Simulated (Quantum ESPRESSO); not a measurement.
# Strain and the band edges of ZrO2 (Cubic zirconia), part 2 of 3

Aim: how do the band edges of ZrO2 (Cubic zirconia) move and split under small strains?

Quantum ESPRESSO 7.5; DFT PBE, scalar-relativistic, plane waves, PseudoDojo norm-conserving pseudopotentials.

So far. Step 6 (Ground state of the strained cell: uniform, -1 %): The run ends at a pressure of 14.72 GPa. Step 8 (Ground state of the strained cell: along z, +1 %): The run ends at a pressure of 3.73 GPa.

The database entry behind the starting cell differs from later determinations by our own check (about 0.5 % short), so it need not match the best structure at ambient conditions.

### Step 9. Strained cell: along z, +1 %

The input, bands.in:

```
&CONTROL
  verbosity = 'high'
  calculation = 'bands'
  prefix      = 'x'
  outdir      = './tmp'
  pseudo_dir  = './pseudo'
/
&SYSTEM
  nbnd = 19
  ibrav       = 0
  nat         = 3
  ntyp        = 2
  ecutwfc     = 84.0
  occupations = 'fixed'
/
&ELECTRONS
  diago_full_acc = .true.
  diago_thr_init = 1.0d-9
  conv_thr         = 1.0d-10
  mixing_beta      = 0.7
  electron_maxstep = 100
/
ATOMIC_SPECIES
 Zr     91.2240  Zr.upf
 O      15.9990  O.upf
CELL_PARAMETERS angstrom
     0.000000000    2.535000000    2.560350000
     2.535000000    0.000000000    2.560350000
     2.535000000    2.535000000    0.000000000
ATOMIC_POSITIONS crystal
 Zr     0.000000000   0.000000000   0.000000000
 O      0.250000000   0.250000000   0.250000000
 O      0.750000000   0.750000000   0.750000000
K_POINTS crystal
 13
   0.000000000  0.000000000  0.000000000 1
   0.000000000  0.500000000  0.500000000 1
   0.500000000  0.000000000  0.500000000 1
   0.500000000  0.500000000  0.000000000 1
   0.000000000 -0.244977481  0.244977481 1
  -0.244977481  0.000000000  0.244977481 1
  -0.244977481  0.244977481  0.000000000 1
  -0.244977481 -0.489954963 -0.244977481 1
  -0.244977481 -0.244977481 -0.489954963 1
  -0.489954963 -0.244977481 -0.244977481 1
   0.000000000  0.500000000  0.500000000 1
   0.500000000  0.000000000  0.500000000 1
   0.500000000  0.500000000  0.000000000 1
```

Run with:

```console
OMP_NUM_THREADS=1 mpirun -n 8 pw.x -nk 8 -in bands.in > bands.out
```

Log:

```text
[banner, memory and clock lines left out]
Program PWSCF v.7.5

     Atomic positions and unit cell read from directory:
     ./tmp/x.save/

     Message from routine setup:
     using ibrav=0 with symmetry is DISCOURAGED, use correct ibrav instead

     G-vector sticks info

     bravais-lattice index     =            0
     lattice parameter (alat)  =       6.8087  a.u.
     unit-cell volume          =     222.0659 (a.u.)^3
     number of atoms/cell      =            3
     number of atomic types    =            2
     number of electrons       =        24.00
[...]
19.6005  25.7714  25.9586

          k = 0.0000 0.7107 0.0000 (  2902 PWs)   bands (ev):

[...]
19.6005  25.7714  25.9586

          k = 0.0000 0.0000 0.7036 (  2882 PWs)   bands (ev):

[...]
19.5095  25.7851  25.9029

     [... levels at further points cut ...]
          k = 0.0000 0.0000 0.7036 (  2882 PWs)   bands (ev):

   -35.7683 -14.3898 -13.8235 -13.8235  -4.4997  -3.7858   6.3429   9.1134
     9.1134  10.7682  10.7682  12.1811  16.0490  17.0065  18.0252  19.5095
    19.5095  25.7851  25.9029

     XML data file, pseudopotentials, collected wavefunctions
```

Run time: 1.7 s. Hardware: 8 MPI ranks of Intel Xeon 6975P-C (Granite Rapids), shared host; peak memory 0.43 GiB.

From the highest filled level of the list; bands 1 to 12 are filled. Levels at the listed points:

```csv
k1,k2,k3,band 10 (eV),band 11 (eV),band 12 (eV),band 13 (eV),band 14 (eV),band 15 (eV)
0,0,0,-0.652,-0.5253,-0.5253,3.286,3.38,6.592
0,0.5,0.5,-1.651,-1.478,0,3.772,4.725,5.87
0.5,0,0.5,-1.651,-1.478,0,3.772,4.725,5.87
0.5,0.5,0,-1.52,-1.52,-0.1068,3.761,4.719,5.737
0,-0.245,0.245,-2.617,-2.092,-0.5945,3.759,4.657,6.761
-0.245,0,0.245,-2.617,-2.092,-0.5945,3.759,4.657,6.761
-0.245,0.245,0,-2.585,-2.125,-0.6954,3.836,4.646,6.647
-0.245,-0.49,-0.245,-2.617,-2.092,-0.5945,3.759,4.657,6.761
-0.245,-0.245,-0.49,-2.585,-2.125,-0.6954,3.836,4.646,6.647
-0.49,-0.245,-0.245,-2.617,-2.092,-0.5945,3.759,4.657,6.761
0,0.5,0.5,-1.651,-1.478,0,3.772,4.725,5.87
0.5,0,0.5,-1.651,-1.478,0,3.772,4.725,5.87
0.5,0.5,0,-1.52,-1.52,-0.1068,3.761,4.719,5.737
```

### Step 10. Ground state of the strained cell: along z, -1 %

The opposite sign, so that central differences cancel the even orders.

The cell differs from the one that the last finished run ended in (a 3.603 → 3.567 Å, b 3.603 → 3.567 Å, α 60.2 → 59.8°, β 60.2 → 59.8°, γ 59.7 → 60.3°).

The input, scf.in:

```
&CONTROL
  calculation = 'scf'
  prefix      = 'x'
  outdir      = './tmp'
  pseudo_dir  = './pseudo'
  tprnfor     = .true.
  tstress     = .true.
/
&SYSTEM
  ibrav       = 0
  nat         = 3
  ntyp        = 2
  ecutwfc     = 84.0
  occupations = 'fixed'
  nbnd        = 14
/
&ELECTRONS
  conv_thr         = 1.0d-10
  mixing_beta      = 0.7
  electron_maxstep = 100
/
ATOMIC_SPECIES
 Zr     91.2240  Zr.upf
 O      15.9990  O.upf
CELL_PARAMETERS angstrom
     0.000000000    2.535000000    2.509650000
     2.535000000    0.000000000    2.509650000
     2.535000000    2.535000000    0.000000000
ATOMIC_POSITIONS crystal
 Zr     0.000000000   0.000000000   0.000000000
 O      0.250000000   0.250000000   0.250000000
 O      0.750000000   0.750000000   0.750000000
K_POINTS automatic
 6 6 6 0 0 0
```

Run with:

```console
OMP_NUM_THREADS=1 mpirun -n 8 pw.x -nk 8 -in scf.in > scf.out
```

Log:

```text
[banner, memory and clock lines left out]
Program PWSCF v.7.5

     Message from routine setup:
     using ibrav=0 with symmetry is DISCOURAGED, use correct ibrav instead

     G-vector sticks info

     bravais-lattice index     =            0
     lattice parameter (alat)  =       6.7409  a.u.
     unit-cell volume          =     217.6685 (a.u.)^3
     number of atoms/cell      =            3
     number of atomic types    =            2
     number of electrons       =        24.00
[...]
atom    3 type  2   force =     0.00000000   -0.00000000    0.00000000

     Total force =     0.000000     Total SCF correction =     0.000000

     Computing stress (Cartesian axis) and pressure

          total   stress  (Ry/bohr**3)                   (kbar)     P=       89.91
[...]
0.00000000   0.00050915   0.00000000            0.00       74.90        0.00
  -0.00000000  -0.00000000   0.00081532           -0.00       -0.00      119.94

     XML data file, charge density, pseudopotentials, collected wavefunctions
[key lines of the parts left out:]
!    total energy              =    -167.81116968 Ry
convergence has been achieved in  14 iterations
```

Wall time 3.8 s (8 MPI ranks); peak memory 0.43 GiB.

The run ends at a pressure of 8.99 GPa.

### Step 11. Strained cell: along z, -1 %

Edit bands.in of step 9 so:

```diff
@@ -26,4 +26,4 @@
 CELL_PARAMETERS angstrom
-     0.000000000    2.535000000    2.560350000
-     2.535000000    0.000000000    2.560350000
+     0.000000000    2.535000000    2.509650000
+     2.535000000    0.000000000    2.509650000
      2.535000000    2.535000000    0.000000000
```

Run with:

```console
OMP_NUM_THREADS=1 mpirun -n 8 pw.x -nk 8 -in bands.in > bands.out
```

Log:

```text
[banner, memory and clock lines left out]
Program PWSCF v.7.5

     Atomic positions and unit cell read from directory:
     ./tmp/x.save/

     Message from routine setup:
     using ibrav=0 with symmetry is DISCOURAGED, use correct ibrav instead

     G-vector sticks info

     bravais-lattice index     =            0
     lattice parameter (alat)  =       6.7409  a.u.
     unit-cell volume          =     217.6685 (a.u.)^3
     number of atoms/cell      =            3
     number of atomic types    =            2
     number of electrons       =        24.00
[...]
20.0708  26.3569  26.4277

          k = 0.0000 0.7036 0.0000 (  2842 PWs)   bands (ev):

[...]
20.0708  26.3569  26.4277

          k = 0.0000 0.0000 0.7107 (  2842 PWs)   bands (ev):

[...]
20.0870  26.3595  26.4802

     [... levels at further points cut ...]
          k = 0.0000 0.0000 0.7107 (  2842 PWs)   bands (ev):

   -35.3342 -14.0332 -13.4234 -13.4234  -4.3193  -3.3857   6.5394   9.4066
     9.4066  11.0084  11.0084  12.6562  16.4729  17.4457  18.7182  20.0870
    20.0870  26.3595  26.4802

     XML data file, pseudopotentials, collected wavefunctions
```

Run time: 1.7 s. Hardware: 8 MPI ranks; peak memory 0.43 GiB.

From the highest filled level of the list; bands 1 to 12 are filled. Levels at the listed points:

```csv
k1,k2,k3,band 10 (eV),band 11 (eV),band 12 (eV),band 13 (eV),band 14 (eV),band 15 (eV)
0,0,0,-0.6568,-0.6568,-0.5254,3.304,3.397,6.705
0,0.5,0.5,-1.692,-1.512,-0.1109,3.795,4.795,5.925
0.5,0,0.5,-1.692,-1.512,-0.1109,3.795,4.795,5.925
0.5,0.5,0,-1.648,-1.648,0,3.817,4.79,6.062
0,-0.245,0.245,-2.68,-2.184,-0.6975,3.841,4.718,6.803
-0.245,0,0.245,-2.68,-2.184,-0.6975,3.841,4.718,6.803
-0.245,0.245,0,-2.714,-2.15,-0.5924,3.763,4.729,6.922
-0.245,-0.49,-0.245,-2.68,-2.184,-0.6975,3.841,4.718,6.803
-0.245,-0.245,-0.49,-2.714,-2.15,-0.5924,3.763,4.729,6.922
-0.49,-0.245,-0.245,-2.68,-2.184,-0.6975,3.841,4.718,6.803
0,0.5,0.5,-1.692,-1.512,-0.1109,3.795,4.795,5.925
0.5,0,0.5,-1.692,-1.512,-0.1109,3.795,4.795,5.925
0.5,0.5,0,-1.648,-1.648,0,3.817,4.79,6.062
```

### Step 12. Ground state of the strained cell: shear along [111], +1 %

A shear along [111] gives the trigonal potential and C44. The ions follow it, since the sublattices can shift against each other.

The cell differs from the one that the last finished run ended in (a 3.567 → 3.621 Å, b 3.567 → 3.621 Å, c 3.585 → 3.621 Å, α 59.8 → 58.7°, β 59.8 → 58.7°, γ 60.3 → 58.7°).

The input, relax.in:

```
&CONTROL
  calculation   = 'relax'
  prefix        = 'x'
  outdir        = './tmp'
  pseudo_dir    = './pseudo'
  tprnfor       = .true.
  tstress       = .true.
  forc_conv_thr = 1.5d-04
  etot_conv_thr = 1.0d-06
  nstep         = 40
/
&SYSTEM
  ibrav       = 0
  nat         = 3
  ntyp        = 2
  ecutwfc     = 84.0
  occupations = 'fixed'
  nbnd        = 14
/
&ELECTRONS
  conv_thr         = 1.0d-10
  mixing_beta      = 0.7
  electron_maxstep = 100
/
&IONS
/
ATOMIC_SPECIES
 Zr     91.2240  Zr.upf
 O      15.9990  O.upf
CELL_PARAMETERS angstrom
     0.050700000    2.560350000    2.560350000
     2.560350000    0.050700000    2.560350000
     2.560350000    2.560350000    0.050700000
ATOMIC_POSITIONS crystal
 Zr     0.000000000   0.000000000   0.000000000
 O      0.250000000   0.250000000   0.250000000
 O      0.750000000   0.750000000   0.750000000
K_POINTS automatic
 6 6 6 0 0 0
```

Run with:

```console
OMP_NUM_THREADS=1 mpirun -n 8 pw.x -nk 8 -in relax.in > relax.out
```

Log:

```text
[banner, memory and clock lines left out]
Program PWSCF v.7.5

     Message from routine setup:
     using ibrav=0 with symmetry is DISCOURAGED, use correct ibrav instead

     G-vector sticks info

     bravais-lattice index     =            0
     lattice parameter (alat)  =       6.8431  a.u.
     unit-cell volume          =     219.8017 (a.u.)^3
     number of atoms/cell      =            3
     number of atomic types    =            2
     number of electrons       =        24.00
[...]
bfgs converged in   5 scf cycles and   4 bfgs steps
     (criteria: energy <  1.0E-06 Ry, force <  1.5E-04 Ry/Bohr)

     End of BFGS Geometry Optimization

     Final energy             =    -167.8119104822 Ry

     File ./tmp/x.bfgs deleted, as requested
Begin final coordinates

ATOMIC_POSITIONS (crystal)
[...]
O                0.2486460552        0.2486460552        0.2486460552
O                0.7513539448        0.7513539448        0.7513539448
End final coordinates

     XML data file, charge density, pseudopotentials, collected wavefunctions
[key lines of the parts left out:]
!    total energy              =    -167.81191048 Ry
convergence has been achieved in   3 iterations
```

It took 8.3 s on 8 MPI ranks; peak memory 0.43 GiB.

The relaxation ends 0.9 meV an atom lower, with a largest force of 2.0e-4 eV/Å.

### Step 13. Strained cell: shear along [111], +1 %

Edit bands.in of step 11 so:

```diff
@@ -2,6 +2,6 @@
   verbosity = 'high'
-  calculation = 'bands'
-  prefix      = 'x'
-  outdir      = './tmp'
-  pseudo_dir  = './pseudo'
+  calculation   = 'bands'
+  prefix        = 'x'
+  outdir        = './tmp'
+  pseudo_dir    = './pseudo'
 /
@@ -26,9 +26,9 @@
 CELL_PARAMETERS angstrom
-     0.000000000    2.535000000    2.509650000
-     2.535000000    0.000000000    2.509650000
-     2.535000000    2.535000000    0.000000000
+     0.050700000    2.560350000    2.560350000
+     2.560350000    0.050700000    2.560350000
+     2.560350000    2.560350000    0.050700000
 ATOMIC_POSITIONS crystal
  Zr     0.000000000   0.000000000   0.000000000
- O      0.250000000   0.250000000   0.250000000
- O      0.750000000   0.750000000   0.750000000
+ O      0.248646055   0.248646055   0.248646055
+ O      0.751353945   0.751353945   0.751353945
 K_POINTS crystal
```

Run with:

```console
OMP_NUM_THREADS=1 mpirun -n 8 pw.x -nk 8 -in bands.in > bands.out
```

Log:

```text
[banner, memory and clock lines left out]
Program PWSCF v.7.5

     Atomic positions and unit cell read from directory:
     ./tmp/x.save/

     Message from routine setup:
     using ibrav=0 with symmetry is DISCOURAGED, use correct ibrav instead

     G-vector sticks info

     bravais-lattice index     =            0
     lattice parameter (alat)  =       6.8431  a.u.
     unit-cell volume          =     219.8017 (a.u.)^3
     number of atoms/cell      =            3
     number of atomic types    =            2
     number of electrons       =        24.00
[...]
19.9375  26.0315  26.2044

          k =-0.0071 0.7144-0.0071 (  2854 PWs)   bands (ev):

[...]
19.9375  26.0315  26.2044

          k =-0.0071-0.0071 0.7144 (  2854 PWs)   bands (ev):

[...]
19.9375  26.0315  26.2044

     [... levels at further points cut ...]
          k =-0.0071-0.0071 0.7144 (  2854 PWs)   bands (ev):

   -35.5463 -14.2120 -13.6242 -13.6116  -4.4104  -3.5836   6.4433   9.2030
     9.3241  10.7844  10.9877  12.4156  16.2656  17.2387  18.3329  19.7135
    19.9375  26.0315  26.2044

     XML data file, pseudopotentials, collected wavefunctions
```

Elapsed: 1.7 s, on 8 MPI ranks; peak memory 0.43 GiB; 11 s of CPU time.

From the highest filled level of the list; bands 1 to 12 are filled. Levels at the listed points:

```csv
k1,k2,k3,band 10 (eV),band 11 (eV),band 12 (eV),band 13 (eV),band 14 (eV),band 15 (eV)
0,0,0,-0.5552,-0.5552,-0.4895,3.404,3.404,6.707
0,0.5,0.5,-1.631,-1.428,0,3.85,4.823,5.917
0.5,0,0.5,-1.631,-1.428,0,3.85,4.823,5.917
0.5,0.5,0,-1.631,-1.428,0,3.85,4.823,5.917
0,-0.245,0.245,-2.642,-2.059,-0.6272,3.94,4.726,6.863
-0.245,0,0.245,-2.642,-2.059,-0.6272,3.94,4.726,6.863
-0.245,0.245,0,-2.642,-2.059,-0.6272,3.94,4.726,6.863
-0.245,-0.49,-0.245,-2.538,-2.101,-0.561,3.793,4.773,6.779
-0.245,-0.245,-0.49,-2.538,-2.101,-0.561,3.793,4.773,6.779
-0.49,-0.245,-0.245,-2.538,-2.101,-0.561,3.793,4.773,6.779
0,0.5,0.5,-1.631,-1.428,0,3.85,4.823,5.917
0.5,0,0.5,-1.631,-1.428,0,3.85,4.823,5.917
0.5,0.5,0,-1.631,-1.428,0,3.85,4.823,5.917
```

### Step 14. Ground state of the strained cell: shear along [111], -1 %

The opposite sign, so that central differences cancel the even orders.

The cell differs from the one that the last finished run ended in (a 3.621 → 3.550 Å, b 3.621 → 3.550 Å, c 3.621 → 3.550 Å, α 58.7 → 61.3°, β 58.7 → 61.3°, γ 58.7 → 61.3°).

Edit relax.in of step 12 so:

```diff
@@ -30,5 +30,5 @@
 CELL_PARAMETERS angstrom
-     0.050700000    2.560350000    2.560350000
-     2.560350000    0.050700000    2.560350000
-     2.560350000    2.560350000    0.050700000
+    -0.050700000    2.509650000    2.509650000
+     2.509650000   -0.050700000    2.509650000
+     2.509650000    2.509650000   -0.050700000
 ATOMIC_POSITIONS crystal
```

Run with:

```console
OMP_NUM_THREADS=1 mpirun -n 8 pw.x -nk 8 -in relax.in > relax.out
```

Log:

```text
[banner, memory and clock lines left out]
Program PWSCF v.7.5

     Message from routine setup:
     using ibrav=0 with symmetry is DISCOURAGED, use correct ibrav instead

     G-vector sticks info

     bravais-lattice index     =            0
     lattice parameter (alat)  =       6.7077  a.u.
     unit-cell volume          =     219.8008 (a.u.)^3
     number of atoms/cell      =            3
     number of atomic types    =            2
     number of electrons       =        24.00
[...]
bfgs converged in   5 scf cycles and   4 bfgs steps
     (criteria: energy <  1.0E-06 Ry, force <  1.5E-04 Ry/Bohr)

     End of BFGS Geometry Optimization

     Final energy             =    -167.8118971240 Ry

     File ./tmp/x.bfgs deleted, as requested
Begin final coordinates

ATOMIC_POSITIONS (crystal)
[...]
O                0.2516784246        0.2516784246        0.2516784246
O                0.7483215754        0.7483215754        0.7483215754
End final coordinates

     XML data file, charge density, pseudopotentials, collected wavefunctions
[key lines of the parts left out:]
!    total energy              =    -167.81189712 Ry
convergence has been achieved in   4 iterations
```

It took 7.8 s on 8 MPI ranks; peak memory 0.43 GiB.

The relaxation ends 1.4 meV an atom lower, with a largest force of 3.0e-4 eV/Å.

(Continued in part 3 of 3.)

[Launcher and loader lines and one remark on files are left out of these logs.]

[Logs are printed without paths, hosts, clocks, repeated set-up lines and the standing remarks that a program may print on its own settings, such as how far it seeks lower states.]

[Hosts, paths, dates, database ids (printed as entryN), source tags and the programs' standing remarks are cut or masked in the printed files.]
